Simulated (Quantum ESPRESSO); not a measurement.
# Bands by layer and vacuum level of bilayer H-MoS2, part 2 of 3

Aim: the bands that angle-resolved photoemission would see on bilayer H-MoS2, and the vacuum level.

What experiments report for this system:
- Band energy, shift of valence band maximum towards Fermi level from monolayer to bilayer: 0.15 eV (spatially resolved valence-band photoemission (XPEEM); APCVD-grown islands on graphite; 20 K; Difference between two island locations on HOPG, from angle-integrated spectra relative to Fermi level; measurement temperature not shown in the passage). “Inter-Layer Coupling Induced Valence Band Edge Shift in Mono- to Few-Layer MoS2”, 2017, pmc:5233980.
- Band energy, upper valence subband at Gamma (VB maximum), binding energy against Fermi level (approximate): 1.3 eV (ARPES; MBE-grown, nominal 1.4 ML, bilayer growth on graphene/Ir(111); 20 K; Mixed-thickness sample (1.4 ML total coverage); relative to the substrate-dependent Fermi level). “Narrow photoluminescence peak of epitaxial MoS2 on graphene/Ir(111)”, 2018, arxiv:1809.01886.
- Band energy, valence band maximum at Gamma relative to Fermi level, bilayer: -1.25 eV (ARPES; CVD bilayer flake transferred onto epitaxial graphene on SiC; 300 K; Referenced to the Fermi level, so depends on doping and band alignment with the graphene/SiC substrate). “Large area molybdenum disulphide- epitaxial graphene vertical Van der Waals heterostructures”, 2016, pmc:4894673.

Quantum ESPRESSO 7.5; DFT, PBE, plane waves, ultrasoft GBRV pseudopotentials, scalar-relativistic.

So far. Step 2 (The crystal that the slab is cut from: self-consistent …): At this level the gap is 0.89 eV on the k-mesh of the self-consistent run, which can miss the band edges.

### 8. Projected DOS and spectra

File projwfc.in:

```
&projwfc
  prefix = 'pes'
  outdir = './tmp'
  filpdos = 'pes'
  ngauss = 0
  degauss = 0.00882
  DeltaE = 0.05
  Emin = -26.55
  Emax = 15.45
/
```

Started as:

```sh
$ OMP_NUM_THREADS=1 mpirun -n 4 projwfc.x -in projwfc.in > projwfc.out
```

The job ended after 1.3 s (4 MPI ranks of AMD EPYC 9R45, shared host).

Numbers from this step:

```yaml
gap_from_the_dos_mesh: 1.298 eV
share_of_occupied_states_in_no_projected_shell: 0.0076 of the occupied states in the window
```

The DOS has structure finer than the step of the table below, so its rows give means over 1 eV, whole bins alone (the curve runs from -16.5 to 2.25 eV). Peaks (eV: height): total -12.6: 9.88, -4.2: 7.83, -3.6: 9.31, 1.9: 9.39; S 3p -5.8: 4.24, -4.3: 4.42, -3.6: 5.37, -2.3: 4.95; Mo 4d -5.8: 2.27, -3.6: 3.3, -1.2: 3.8, 1.9: 6.23; S 3s -12.6: 7.46; Mo 5p -13.1: 1.33, -12.7: 1.25, -4.2: 0.329, -3.6: 0.359.

DOS against E, zero at the valence-band maximum; means over each step; values in states/eV/cell:

```
E (eV)   total     S 3p    Mo 4d     S 3s    Mo 5p    Mo 5s
   -15   0.133  0.00186   5.3e-4   0.0728   0.0103   0.0474
   -14    1.13   0.0248   0.0193    0.618    0.244    0.226
   -13    5.32   0.0763    0.446     3.63     1.02    0.138
   -12    1.42   0.0141    0.204     1.10   0.0934  0.00540
   -11       0        0        0        0        0        0
   -10       0        0        0        0        0        0
    -9       0        0        0        0        0        0
    -8       0        0        0        0        0        0
    -7  0.0148  0.00928  0.00306   5.0e-4   6.6e-4  0.00116
    -6    3.85     2.33     1.09   0.0672    0.154    0.182
    -5    3.40     2.10    0.964    0.109    0.141   0.0561
    -4    6.24     3.59     1.83    0.333    0.265    0.161
    -3    4.22     2.37     1.56   0.0688    0.167   0.0227
    -2    5.57     3.92     1.26    0.143    0.186   0.0160
    -1    4.43     1.72     2.43   0.0569    0.141   0.0211
     0   0.270   0.0878    0.166  0.00754  0.00417  0.00149
     1   0.554    0.177    0.337  0.00949  0.00250  0.00713
```

This run's widths, added to any smearing of the DOS itself: Gaussian 0.35 eV, Lorentzian 0.05 eV plus 0.03 an eV of depth. The intensity by binding energy, zero at the valence-band maximum; values in % of the maximum within 13 eV:

```
binding energy (eV)  21.2 eV  40.8 eV  1486.7 eV  5950 eV
                 -1    0.662    0.647      0.567    0.238
                  0     5.53     5.49       4.24     1.54
                  1     94.6     95.5       68.3     22.5
                  2     63.2     54.2       52.8     19.4
                  3     55.3     52.1       42.3     14.5
                  4     65.0     60.4       57.1     25.0
                  5     35.2     31.8       29.2     11.3
                  6     43.2     38.8       35.5     14.1
                  7     2.35     2.22       2.25     1.08
                  8    0.786    0.868       1.08    0.691
                  9    0.426    0.637       1.04    0.836
                 10    0.273    0.720       1.51     1.39
                 11    0.192     1.41       3.45     3.38
                 12        -     10.2       25.8     25.5
                 13        -     25.5       73.8     75.5
                 14        -     5.34       18.9     20.7
                 15        -     1.25       4.28     4.70
                 16        -    0.449       1.29     1.33
```

Maxima picked by a test of local sharpness, so broad peaks and shoulders can be missing; peaks within 0.45 eV of a curve's cut are left out. Valence peaks, by row:

```
photon energy (eV)  binding energy (eV)  height (% of the maximum within 13 eV)  main shell  its share (%)
              21.2                5.578                                   67.49       Mo 4d          68.84
              21.2                4.228                                   67.79       Mo 4d          66.98
              21.2                3.578                                   86.38       Mo 4d          72.19
              21.2                2.328                                   77.29       Mo 4d          65.76
              21.2                1.128                                     100       Mo 4d          85.68
              40.8                12.63                                   38.01        S 3s          52.16
              40.8                5.578                                   61.43       Mo 4d          81.19
              40.8                4.228                                   62.92       Mo 4d          77.46
              40.8                3.578                                    80.4       Mo 4d          83.24
              40.8                2.378                                   69.38       Mo 4d          79.57
              40.8                1.128                                     100       Mo 4d          91.93
              1487                12.63                                     100        S 3s           86.8
              1487                5.578                                   54.05       Mo 4d          57.79
              1487                4.228                                   62.19       Mo 4d          49.07
              1487                3.578                                   67.88       Mo 4d          61.74
              1487                2.278                                   62.96       Mo 4d          53.01
              1487                1.128                                   72.88       Mo 4d             79
              5950                12.63                                     100        S 3s          94.12
              5950                5.628                                   20.31       Mo 4d          46.56
              5950                4.228                                   29.04        S 3s          36.81
              5950                3.628                                   24.39       Mo 4d          51.11
              5950                2.278                                   23.09       Mo 4d          43.74
              5950                1.128                                   24.16       Mo 4d          72.11
```

The intensity has structure finer than the step of the table below, so its rows give means over 1 eV, whole bins alone (the curve runs from -16.5 to 1.45 eV). Peaks (eV: height): S K-beta -2.2: 100.0; S K-beta, E along x -3.6: 92.8; S K-beta, E along y -3.6: 92.8; S K-beta, E along z -4.2: 105, -2.1: 126; S L2,3 -12.7: 99.6.

Shapes are the site's partial DOS without matrix elements, which overweights lines from ligand s bands. Intensity against emission energy less the core level's binding energy, zero at the valence-band maximum; means over each step; values in % of the unpolarised maximum:

```
emission energy less the core level's binding energy (eV)  S K-beta  S K-beta, E along x  S K-beta, E along y  S K-beta, E along z  S L2,3  Mo L-beta2
                                                      -15     0.743                0.687                0.687                0.855    7.09        4.67
                                                      -14      1.33                 1.23                 1.23                 1.54    27.3        8.67
                                                      -13      2.03                 1.84                 1.84                 2.41    81.8        14.6
                                                      -12      1.67                 1.51                 1.51                 2.00    46.9        13.8
                                                      -11      1.41                 1.37                 1.37                 1.49    5.52        9.05
                                                      -10      1.81                 1.80                 1.80                 1.81    1.76        7.83
                                                       -9      2.74                 2.78                 2.78                 2.66   0.929        9.46
                                                       -8      5.12                 5.28                 5.28                 4.80   0.615        14.6
                                                       -7      16.1                 17.0                 17.0                 14.1   0.705        28.2
                                                       -6      55.4                 60.1                 60.1                 45.9    2.33        54.6
                                                       -5      74.3                 74.4                 74.4                 74.1    5.14        76.2
                                                       -4      89.0                 84.3                 84.3                 98.5    8.53        93.0
                                                       -3      88.4                 89.0                 89.0                 87.1    3.59        99.6
                                                       -2      95.0                 82.6                 82.6                  120    4.24        97.4
                                                       -1      55.1                 46.0                 46.0                 73.2    2.02        87.7
                                                        0      15.5                 12.9                 12.9                 20.6   0.472        50.3
```

Shapes are the site's partial DOS without matrix elements, which overweights lines from ligand s bands. Emission peaks, by row:

```
               line  energy (eV)  height (%)
           S K-beta       -5.378       73.15
           S K-beta       -3.778       92.07
           S K-beta       -2.178         100
S K-beta, E along x       -5.428       78.91
S K-beta, E along x       -3.528       92.89
S K-beta, E along x       -2.328       88.55
S K-beta, E along y       -5.428       78.91
S K-beta, E along y       -3.528       92.89
S K-beta, E along y       -2.328       88.55
S K-beta, E along z       -4.178       105.5
S K-beta, E along z       -2.028       126.1
             S L2,3       -12.68         100
             S L2,3       -4.228       10.46
         Mo L-beta2       -12.58       16.05
         Mo L-beta2       -3.128         100
```

The spectra weight each projected shell by its atomic cross section (Dirac–Hartree–Slater) and angular factor, for unpolarised light with the analyser at 54.7° from the beam. Broadening, on top of any smearing of the DOS itself: a Gaussian of 0.35 eV and a Lorentzian of 0.05 eV plus 0.03 times the binding energy (full widths). Each atom is damped by exp[−depth/(λ cos θ)], θ = 60° from the normal, λ from the universal curve. Curves are cut 10 eV under the photon energy, above any shell that the free atom's threshold puts out of reach, or at the lower edge of the window: 11.2 eV at 21.2 eV, 16.5 eV at 40.8 eV, 16.5 eV at 1486.7 eV and 16.5 eV at 5950 eV. Dipole terms alone, which is rough above 3 keV; no background, satellites or final-state effects.

Share of each shell in the spectrum's area (%), by photon energy:

```
shell  21.2 eV  40.8 eV  1486.7 eV  5950 eV
 S 3s      0.0      8.2       32.3     60.0
 S 3p     28.1     13.9       22.0     11.7
Mo 5s      0.0      0.1        1.0      3.7
Mo 5p      0.1      0.2        1.0      1.9
Mo 4d     71.8     77.7       43.8     22.7
```

Cross sections used, in Mb an electron:

```
shell  21.2 eV  40.8 eV  1486.7 eV  5950 eV
 S 3s        -     0.21     9.8e-4   3.4e-5
 S 3p      1.1     0.14     2.5e-4   2.5e-6
Mo 5s    0.022    0.027     2.2e-4   1.5e-5
Mo 5p    0.086    0.014     7.5e-5   2.8e-6
Mo 4d      5.0      1.6     8.4e-4   8.0e-6
```

[end of part 2 of 3]

[Logs are printed without paths, hosts, clocks, repeated set-up lines and the standing remarks that a program may print on its own settings, such as how far it seeks lower states.]

[Hosts, paths, dates, database ids (printed as entryN), source tags and the programs' standing remarks are cut or masked in the printed files.]

[Maps of the electrostatic potential energy from the unnamed code leave out the sawtooth potential of an applied field or a dipole correction, so their vacuum need not be flat; work functions include it.]
